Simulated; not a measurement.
## TaC (Fm-3m): in-plane stress against strain, fitted and tested on a withheld row

The database entry behind the starting cell differs from later determinations by our own check (0.1 to 0.3 % short, probably kX units), so it need not match the best structure at ambient conditions.

System: TaC (Fm-3m), 1 C and 1 Ta in the cell. From the study “TaC (Fm-3m): modes against biaxial strain in the (001) plane”.

Method: DFT LDA, scalar-relativistic, plane waves, PAW; PAW set soft_1. Settings shared by all rows: cutoff 420 eV, 16×16×16 k-mesh. Spin-orbit coupling is left out, which can matter for the heavy elements here. The runs are without spin polarisation, although the cell has an odd electron count. The PAW files were made for PBE; the program adapts parts of them to the functional of the run, but their partial waves stay those of PBE, an approximation that was not tested in this session. Only the zone centre was solved, so an instability at another wavevector cannot show here.

Stress is positive in compression; energies are extrapolated to zero smearing, and E0 is that at rest; the edges not held and the atoms are relaxed in each cell; all runs use 16×16×16 k points and Methfessel-Paxton smearing of 0.2 eV.

Computed values, one withheld:

```tsv
strain (%)	in-plane stress (GPa)
-4	?
-3	33.16
-2	21.16
-1	10.03
0	0.00
1	-8.87
2	-16.56
3	-22.98
4	-28.36
```

**Question.** Fit the rows given and predict the in-plane stress at strain = -4 %.

**Law.** Hooke's law makes the stress proportional to the strain at first, and higher-order elasticity bends the line, so a cubic is fitted; stress is positive in compression. In symbols, σ = c0 + c1 x + c2 x² + c3 x³, x in %, with in-plane stress in GPa.

**Fit.** Least squares on 8 rows gives c0 = 0.035152, c1 = -9.4391, c2 = 0.55916 and c3 = 0.0070707.

```tsv
strain (%)	computed	fit	computed − fit
-3	33.16	33.194	-0.034
-2	21.16	21.093	0.067
-1	10.03	10.026	0.004
0	0.00	0.035	-0.035
1	-8.87	-8.838	-0.032
2	-16.56	-16.550	-0.010
3	-22.98	-23.059	0.079
4	-28.36	-28.322	-0.038
```

The slope at zero strain gives a biaxial modulus of −100 c1 = 944 GPa in the (001) plane.

**Prediction.** At strain = -4 % the law predicts 46.286 GPa. The computed value is 46.30 GPa, 0.014 above the prediction (under 0.1 % of it). The row lies beyond the fitted rows, so this is an extrapolation. The miss is smaller than the rms residual of the fit, 0.044.

Measured cost of this study's runs, whether or not they are used above (LDA, TaC, 2 atoms, k-mesh 16×16×16, cutoff 420 eV), all on 4 threads of Intel Xeon at 2.70GHz, shared host:

| run | runs | wall time |
| --- | --- | --- |
| cell relaxation | 10 | 3.5 to 12 s each |
| DFPT phonons | 9 | 10 to 29 s each |

[Logs are printed without paths, hosts, clocks, repeated set-up lines and the standing remarks that a program may print on its own settings, such as how far it seeks lower states.]

[Hosts, paths, dates, database ids (printed as entryN), source tags and the programs' standing remarks are cut or masked in the printed files.]
